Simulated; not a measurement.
## AlAu (Pm-3m): a soft mode frozen in

Wanted: the energy along a soft mode of AlAu (Pm-3m) and the structure at the end.

Program: an electronic-structure code. Level of theory: DFT LDA, scalar-relativistic, plane waves, norm-conserving pseudopotentials. Results are calculated unless marked as measured.

Report form: the programs' logs are mostly left out.

## (1) The structure

It takes space group Pm-3m (No. 221, cubic). Conventional cell: a = 3.147 Å, b = 3.147 Å, c = 3.147 Å, α = 90.00°, β = 90.00°, γ = 90.00°. Nearest to Al lie 8 Au at 2.73 Å. Nearest to Au lie 8 Al at 2.73 Å. Farther neighbours are not listed.

## (2) Response at finite wavevector

The cell comes from relaxations at this level that are not shown. Stability and thermal properties need the whole zone. Linear response on a 4×4×4 q mesh gives force constants as far as a supercell of that size would.

input.yaml

```yaml
crystal:
  lattice:
    - [3.1472634365, 0.0, 0.0]
    - [0.0, 3.1472634365, 0.0]
    - [0.0, 0.0, 3.1472634365]
  atoms:
    - { symbol: Al, position: [0.0, 0.0, 0.0] }
    - { symbol: Au, position: [0.5, 0.5, 0.5] }
kpoints:
  mp_grid: { grid: [12, 12, 12] }
hamiltonian:
  xc: lda
  pseudopotentials: { kind: nc }
scf:
  occupations: { method: methfessel_paxton, width: 0.15 }
output:
  eigenvalues: true
phonons:
  method: dfpt
  qmesh: [4, 4, 4]
  temperatures: { t_max: 1000, t_step: 50 }
  qpath:
    path:
      - [[0.0, 0.0, 0.0], [0.0, 0.5, 0.0], [0.5, 0.5, 0.0], [0.0, 0.0, 0.0], [0.5, 0.5, 0.5], [0.0, 0.5, 0.0]]
      - [[0.5, 0.5, 0.5], [0.5, 0.5, 0.0]]
    npoints: 10
```

Started as:

```bash
$ dft run input.yaml --threads 4 --pin off --max-ram 7168MiB --backend cpu --events-out ev --progress --plain --runs-dir out
```

Wall time 7.3 min (4 threads of Arm Neoverse V1, shared host); peak memory 3.3 GiB.

Numbers from this step:

* volume per atom: 15.59 Å³
* gap on the k-mesh: 0 eV
* sum-rule residual before enforcement: 2.23e-5 eV/Å²
* lowest frequency on the path: -46.70 cm⁻¹
* point group: m-3m
* highest frequency on the path or at a solved wavevector: 286.8 cm⁻¹
* highest optical mode at the zone centre (no LO-TO term): 159.5 cm⁻¹
* lowest optical zone-centre mode: 159.5 cm⁻¹
* lowest mode on the q mesh (acoustic modes at Γ apart): -46.7 cm⁻¹

Frequencies (cm⁻¹) solved at each irreducible wavevector; negative means imaginary. Frequencies by wavevector, by row:

```
q in reciprocal lattice units  star  mode 1  mode 2  mode 3  mode 4  mode 5  mode 6
                        0 0 0     1       0       0       0   159.5   159.5   159.5
                     0 0 0.25     6    20.3    20.3    68.1     176     176   231.9
                     0 0 -0.5     3    30.4    30.4    86.2   183.9   183.9   286.8
                  0 0.25 0.25    12      -6    20.8    70.8   177.8   209.8   249.2
                  0 0.25 -0.5    12      18    51.3    53.9   177.6   221.3   266.5
                  0 -0.5 -0.5     3   -46.7   -46.7   -42.1   168.3   243.3   243.3
               0.25 0.25 0.25     8    40.5    40.5    52.2   208.2   208.2   240.1
               0.25 0.25 -0.5    12    33.5    37.7    54.2   206.8   214.4   249.7
               0.25 -0.5 -0.5     6    30.9    30.9    57.4   201.4   235.2   235.2
               -0.5 -0.5 -0.5     1    66.3    66.3    66.3   218.9   218.9   218.9
```

Interpolated from a 4×4×4 q mesh. Phonon branches along the path, in cm⁻¹:

```
    point  branch 1  branch 2  branch 3  branch 4  branch 5  branch 6
        Γ         0         0         0       160       160       160
  halfway        20        20        68       176       176       232
        X        30        30        86       184       184       287
  halfway        18        51        54       178       221       266
        M       -47       -47       -42       168       243       243
  halfway        -6        21        71       178       210       249
        Γ         0         0         0       160       160       160
  halfway        40        40        52       208       208       240
        R        66        66        66       219       219       219
  halfway        34        38        54       207       214       250
        X        30        30        86       184       184       287
jump to R        66        66        66       219       219       219
  halfway        31        31        57       201       235       235
        M       -47       -47       -42       168       243       243
```

Symmetry leaves 10 wavevectors to solve. The lowest mode among them, the acoustic zeros apart, lies at q = (0, -0.5, -0.5) and is imaginary, 46.7i cm⁻¹, so the energy falls along it.

## (3) The mode frozen in, largest atomic shift 0 Å

The mode followed lies at q = (0, -0.5, -0.5) with frequency 46.7i cm⁻¹ and is 2-fold degenerate, the softest among the wavevectors solved. At small amplitude the distorted cell has space group no. 65 by a symmetry search on the positions. The undistorted cell that holds it gives the zero of energy on the same k mesh.

System of this step: AlAu. The structure is cubic, space group Pm-3m (No. 221). Conventional cell: a = 3.147 Å, b = 3.147 Å, c = 3.147 Å, α = 90.00°, β = 90.00°, γ = 90.00°. Al has 8 Au at 2.73 Å nearest. Nearest to Au lie 8 Al at 2.73 Å. Farther neighbours are not listed.

input.yaml, the sections that differ from step 2:

```yaml
crystal:
  lattice:
    - [-3.1472634365, 0.0, 0.0]
    - [0.0, -3.1472634365, -3.1472634365]
    - [0.0, -3.1472634365, 3.1472634365]
  atoms:
    - { symbol: Al, position: [0.0, 1.0, 0.0] }
    - { symbol: Al, position: [0.0, 0.5, 0.5] }
    - { symbol: Au, position: [0.5, 0.0, 0.5] }
    - { symbol: Au, position: [0.5, 0.5, 0.0] }
kpoints:
  mp_grid: { grid: [12, 10, 10] }
output:
  forces: true
  stress: true
  eigenvalues: true
# hamiltonian, scf: as in step 2
# phonons: removed
```

Elapsed: 11 s, on 4 threads; peak memory 0.8 GiB.

Numbers from this step:

```yaml
pressure: 0.1892 GPa
energy_from_the_undistorted_cell: 0 meV/atom
```

The run ends at a pressure of 0.19 GPa.

## (4) The mode frozen in, largest atomic shift 0.14 Å

The atoms are moved along the unstable eigenvector, the largest shift by 0.14 Å, with the cell fixed.

input.yaml, the sections that differ from step 3:

```yaml
crystal:
  lattice:
    - [-3.1472634365, 0.0, 0.0]
    - [0.0, -3.1472634365, -3.1472634365]
    - [0.0, -3.1472634365, 3.1472634365]
  atoms:
    - { symbol: Al, position: [0.0, 1.0222415446, -0.0222415446] }
    - { symbol: Al, position: [0.0, 0.4777584554, 0.5222415446] }
    - { symbol: Au, position: [0.5, -0.0222004987, 0.4777995013] }
    - { symbol: Au, position: [0.5, 0.5222004987, 0.0222004987] }
# kpoints, hamiltonian, scf, output: as in step 3
```

The job ended after 18 s (4 threads; peak memory 1 GiB).

Numbers from this step:

* pressure: 0.1954 GPa
* energy from the undistorted cell: -3.001 meV/atom

The energy, extrapolated to zero smearing, is -3.00 meV/atom against the undistorted cell.

The run ends at a pressure of 0.20 GPa, with forces up to 0.043 eV/Å.

## (5) Energy along the mode, all amplitudes (two of the runs are shown above)

An imaginary frequency means negative curvature, so the energy should fall and then rise again as anharmonic terms take over.

This step gave:

* depth at the lowest point sampled: 3.001 meV/atom
* largest atomic shift at that point: 0.14 Å

The energy from the parent by largest atomic shift:

```
largest atomic shift (Å)  energy from the parent (meV/atom)
                  0.0000                                  0
                  0.0400                             -0.679
                  0.0800                              -2.26
                  0.1400                              -3.00
                  0.2200                               13.2
```

Displacement at unit largest shift by atom:

```
atom  x (Å)  y (Å)  z (Å)  size
 Al1   0.00   0.00  -1.00  1.00
 Al2   0.00   0.00   1.00  1.00
 Au3   0.00   1.00   0.00  1.00
 Au4   0.00  -1.00   0.00  1.00
```

The lowest of the steps tried is at 0.14 Å, 3.00 meV/atom below the parent; the bottom of the well need not coincide with a step.

## (6) Relaxing from the distorted cell

Starting from the lowest point found, all atoms and the cell are let go, so that strain and other modes of the same symmetry can join in.

input.yaml, as its differences from that of step 4:

```diff
@@ -21 +21,6 @@
   eigenvalues: true
+relax:
+  adjacent_minimum: "off"
+  f_tol: 0.002
+  max_steps: 120
+  cell: { stress_tol: 0.03 }
```

It took 4.8 min on 4 threads; peak memory 1.1 GiB.

Relaxation path:

```
step  energy less that of the first step (eV)  largest force component (eV/Å)  pressure (GPa)  volume (Å³)
   1                                   0.0000                          0.0428            0.20        62.35
   2                                  -0.0224                          0.0851           -0.15        62.38
   3                                  -0.0285                          0.0222            0.36        62.12
   4                                  -0.0357                          0.0607           -0.18        62.38
   5                                  -0.0544                          0.1432            0.94        62.03
   6                                  -0.0606                          0.0500           -0.23        62.49
   7                                  -0.0613                          0.0048           -0.21        62.51
   8                                  -0.0613                          0.0008            0.22        62.30
   9                                  -0.0614                          0.0013           -0.01        62.41
  10                                  -0.0614                          0.0009           -0.02        62.41
  11                                  -0.0614                          0.0000            0.00        62.41
 12*                                  -0.0631                          0.0000            0.08        62.41
  13                                  -0.0631                          0.0003            0.01        62.45
 14*                                  -0.0631                          0.0004            0.01        62.45
```

Relaxation steps marked * repeat the geometry before them on a plane-wave basis chosen anew for their cell, so energy and pressure can jump there.

Forces are held to the 8 operations that the run works with; a distortion that breaks them can't arise in this run.

```
conventional cell, symmetrised  before  after  change
                         a (Å)   6.295  6.535  +3.8 %
                         b (Å)   6.295  6.699  +6.4 %
                         c (Å)   3.147  2.853  -9.3 %
              volume (Å³/atom)   15.59  15.61  +0.2 %
```

The atoms that moved most (Å, as changes of fractional coordinates times the final cell):

```
atom     dx      dy      dz  length
 Al1  0.000   0.000  -0.022   0.022
 Al2  0.000   0.000   0.022   0.022
 Au3  0.000   0.012   0.000   0.012
 Au4  0.000  -0.012   0.000   0.012
```

Final coordinates:

```xyz
4
Lattice="-2.8531 0.0000 0.0000 0.0000 -3.2673 -3.3495 0.0000 -3.2673 3.3495" Properties=species:S:1:pos:R:3 pbc="T T T"
Al    0.0000   -3.2673   -3.5206
Al    0.0000   -3.2673    0.1710
Au   -1.4266   -1.4762    1.6748
Au   -1.4266   -1.7911   -1.6748
```

Numbers from this step:

```
pressure        : 0.007089 GPa
volume per atom : 15.61 Å³
```

The distorted start has space group Cmmm; the relaxation ends in Cmmm.

## (7) The new phase in its own primitive cell

The relaxed structure is symmetrised, reduced to its primitive cell and relaxed tightly, as its phonons need.

input.yaml, the sections that differ from step 6:

```yaml
crystal:
  lattice:
    - [3.2673114205, -3.3495251844, 0.0]
    - [3.2673114205, 3.3495251844, 0.0]
    - [0.0, 0.0, 2.8531364709]
  atoms:
    - { symbol: Al, position: [0.7244666776, 0.2755333224, 0.0] }
    - { symbol: Al, position: [0.2755333224, 0.7244666776, 0.0] }
    - { symbol: Au, position: [0.2259062466, 0.2259062466, 0.5] }
    - { symbol: Au, position: [0.7740937534, 0.7740937534, 0.5] }
kpoints:
  mp_grid: { grid: [8, 8, 14] }
relax:
  adjacent_minimum: "off"
  f_tol: 0.001
  max_steps: 60
  cell: { stress_tol: 0.01 }
# hamiltonian, scf, output: as in step 6
```

The job ended after 4.2 min (4 threads; peak memory 0.95 GiB; 16 min of CPU time).

Step by step:

```
step  energy less that of the first step (eV)  largest force component (eV/Å)  pressure (GPa)  volume (Å³)
   1                                   0.0000                          0.0112            0.11        62.45
   2                                  -0.0015                          0.0162           -0.03        62.55
   3                                   0.0176                          0.0481            0.82        62.71
   4                                  -0.0046                          0.0291           -0.34        62.78
   5                                  -0.0021                          0.0516            0.79        62.57
   6                                   0.0092                          0.2742            2.16        61.73
   7                                  -0.0077                          0.0002           -0.06        62.69
   8                                  -0.0089                          0.0065           -0.44        62.94
   9                                  -0.0094                          0.0050           -0.08        62.77
  10                                  -0.0094                          0.0012            0.01        62.73
  11                                  -0.0094                          0.0007            0.00        62.74
 12*                                  -0.0096                          0.0007            0.01        62.74
  13                                  -0.0096                          0.0001            0.00        62.74
 14*                                  -0.0096                          0.0001            0.00        62.74
```

Relaxation steps marked * repeat the geometry before them on a plane-wave basis chosen anew for their cell, so energy and pressure can jump there. Relaxation steps 3, 5, 6 were tried and not accepted.

Forces are held to the 8 operations that the run works with; a distortion that breaks them can't arise in this run.

```
conventional cell, symmetrised  before  after  change
                         a (Å)   6.535  6.525  -0.2 %
                         b (Å)   6.699  6.883  +2.8 %
                         c (Å)   2.853  2.794  -2.1 %
              volume (Å³/atom)   15.61  15.69  +0.5 %
```

The atoms that moved most (Å, as changes of fractional coordinates times the final cell):

```
atom      dx      dy     dz  length
 Au4  -0.015   0.000  0.000   0.015
 Au3   0.015   0.000  0.000   0.015
 Al2   0.000   0.014  0.000   0.014
 Al1   0.000  -0.014  0.000   0.014
```

The relaxed structure:

```xyz
4
Lattice="3.2624 -3.4417 0.0000 3.2624 3.4417 0.0000 0.0000 0.0000 2.7939" Properties=species:S:1:pos:R:3 pbc="T T T"
Al    3.2624   -1.5592    0.0000
Al    3.2624    1.5592    0.0000
Au    1.4887    0.0000    1.3969
Au    5.0361    0.0000    1.3969
```

Numbers from this step:

```
pressure        : -5.03e-5 GPa
volume per atom : 15.69 Å³
```

The largest force component left is 0.059 meV/Å and the pressure is 0.000 GPa, within the tolerances set. The cell now holds 15.69 Å³/atom.

## (8) Modes of the new phase, k-mesh 8×8×14

A relaxed structure may still be a saddle point, so its zone-centre modes are computed. No field response is asked, since the mesh shows no gap.

input.yaml, the sections that differ from step 7:

```yaml
crystal:
  lattice:
    - [3.2623970809, -3.4417001362, 0.0]
    - [3.2623970809, 3.4417001362, 0.0]
    - [0.0, 0.0, 2.7938670778]
  atoms:
    - { symbol: Al, position: [0.7265118827, 0.2734881173, 0.0] }
    - { symbol: Al, position: [0.2734881173, 0.7265118827, 0.0] }
    - { symbol: Au, position: [0.2281533371, 0.2281533371, 0.5] }
    - { symbol: Au, position: [0.7718466629, 0.7718466629, 0.5] }
output:
  eigenvalues: true
phonons:
  method: dfpt
# kpoints, hamiltonian, scf: as in step 7
# relax: removed
```

It took 4.8 min on 4 threads; peak memory 4.3 GiB.

Numbers from this step:

```yaml
sum_rule_residual_before_enforcement: 1.37e-4 eV/Å²
point_group: mmm
highest_optical_mode_at_the_zone_centre_no_lo_to_term: 236.1 cm⁻¹
lowest_optical_zone_centre_mode: 30.04 cm⁻¹
```

Patterns of degenerate modes are one choice out of their space. Modes at Γ, with each element's share of the kinetic energy:

```
mode  frequency (cm⁻¹)  symmetry  Al %  Au %
   1               0.0  acoustic    12    88
   2               0.0  acoustic    12    88
   3               0.0  acoustic    12    88
   4              30.0       B2g     0   100
   5              37.5       B1g    11    89
   6              71.3        Ag    11    89
   7             120.1       B1u    88    12
   8             141.2       B3g   100     0
   9             170.1       B3u    88    12
  10             179.3       B2u    88    12
  11             223.6       B1g    89    11
  12             236.1        Ag    89    11
```

Displacements in mode 4 (30.0 cm⁻¹), the largest set to 1:
```
Al1  0.00  0.00  0.00
Al2  0.00  0.00  0.00
Au3  0.00  0.00  1.00
Au4  0.00  0.00 -1.00
```

Displacements in mode 6 (71.3 cm⁻¹), the largest set to 1:
```
Al1  0.00 -0.93  0.00
Al2  0.00  0.93  0.00
Au3  1.00  0.00  0.00
Au4 -1.00  0.00  0.00
```

Before it was imposed, the acoustic sum rule was missed by 1.4e-4 eV/Å². Small misses are needed for a sound result but don't prove that mesh and cutoff are converged. The lowest optical mode is real, 30.0 cm⁻¹.

## (9) What came out

```
unstable mode of the parent                                                      : q = (0, -0.5, -0.5), 47i cm⁻¹
depth at the lowest point sampled                                                : 3.00 meV/atom
largest atomic shift at that point                                               : 0.14 Å
space group reached (within 0.01 Å)                                              : Cmmm
energy gained over the parent (first relaxation, on the mesh of the frozen mode) : 18.7 meV/atom
volume per atom, phase reached                                                   : 15.7 Å³
lowest optical zone-centre mode, phase reached                                   : 30.0 cm⁻¹
highest optical mode at the zone centre (no LO-TO term), phase reached           : 236 cm⁻¹
```

What this shows: Along this mode the structure falls into Cmmm, 18.7 meV/atom below the parent. At the parent's cell the well is 3.001 meV/atom deep on the steps tried, with its lowest point at a shift of 0.14 Å. Relaxing atoms and cell changes the gain by +15.69 meV/atom against the lowest step (energies at zero smearing). Most of the total comes from this relaxation. The new phase has no imaginary mode at the zone centre of its cell; other wavevectors were not checked. Of the 3 patterns followed to their end from this parent, this one ends 10.6 meV/atom above the lowest, P4/nmm. Each path keeps the symmetry of its pattern, so a lower phase may lie along a pattern not tried. With no gap, or one that is small against the smearing, the frequencies hang on the k mesh and the smearing, most of all near Kohn anomalies. Spin-orbit coupling is left out, which can matter for the heavy elements here. A phonon run warned that its eigensolver left some bands unconverged in a pass.

[Logs are printed without paths, hosts, clocks, repeated set-up lines and the standing remarks that a program may print on its own settings, such as how far it seeks lower states.]

[Hosts, paths, dates, database ids (printed as entryN), source tags and the programs' standing remarks are cut or masked in the printed files.]
